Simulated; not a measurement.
Computed results, one entry a study.

```
! title: From HSE06 to G0W0: In2S3 (R-3c)
! method: G0W0 on HSE06, plane waves, PAW (and 1 further level or step)
! program: unnamed code
! settings of one run: cutoff 420 eV, 4×4×4 k-mesh, default PAW, empty bands 1098, screening cutoff 170 eV, screening contour deformation, QP bands (v3, c3)
! cost: 2 runs, 7.1 min in all on 1 × NVIDIA H100 80GB HBM3 (shared by 6 runs) with 3 threads of AMD EPYC 7R13 (Zen 3), shared host (the runs of this entry)
! notes: In doubt: masses and optical values from hybrid runs of this build are listed as unsure (in some of the runs), which bears on the screening that GW takes from such a start. Geometry: measured cell, ions relaxed with PBEsol. Limits: no spin-orbit coupling.
! HSE06 gap over mesh and listed points: 1.565 eV, from k = (0.184, -0.184, 0.000) to k = Γ
! G0W0@HSE06 gap over all 13 irreducible mesh points: 1.842 eV, from k = (0.000, 0.000, 0.250) to k = Γ
! GW settings: 4×4×4 mesh, 1098 empty bands, screening to 170 eV
! known limits: finite bands, screening cutoff and k mesh; no spin-orbit coupling in G0W0; d shells not analysed
CELL_PARAMETERS angstrom
3.28050 1.89400 5.85667
-3.28050 1.89400 5.85667
0.00000 -3.78800 5.85667
ATOMIC_POSITIONS crystal
In 0.35549 0.35549 0.35549
In 0.14451 0.14451 0.14451
In 0.64451 0.64451 0.64451
In 0.85549 0.85549 0.85549
S 0.54711 0.95289 0.25000
S 0.25000 0.54711 0.95289
S 0.95289 0.25000 0.54711
S 0.45289 0.04711 0.75000
S 0.75000 0.45289 0.04711
S 0.04711 0.75000 0.45289
```

[Paths, hosts, dates, memory and timing lines, banners, echoed tables and standing remarks are left out of the program output.]

[Logs are printed without paths, hosts, clocks, repeated set-up lines and the standing remarks that a program may print on its own settings, such as how far it seeks lower states.]

[Runs of the session that timed out or met a known fault of the program may be left out.]

[Cells called generated may have been cut or substituted from an entry of the Crystallography Open Database or the Materials Project.]

[Hosts, paths, dates, database ids (printed as entryN), source tags and the programs' standing remarks are cut or masked in the printed files.]
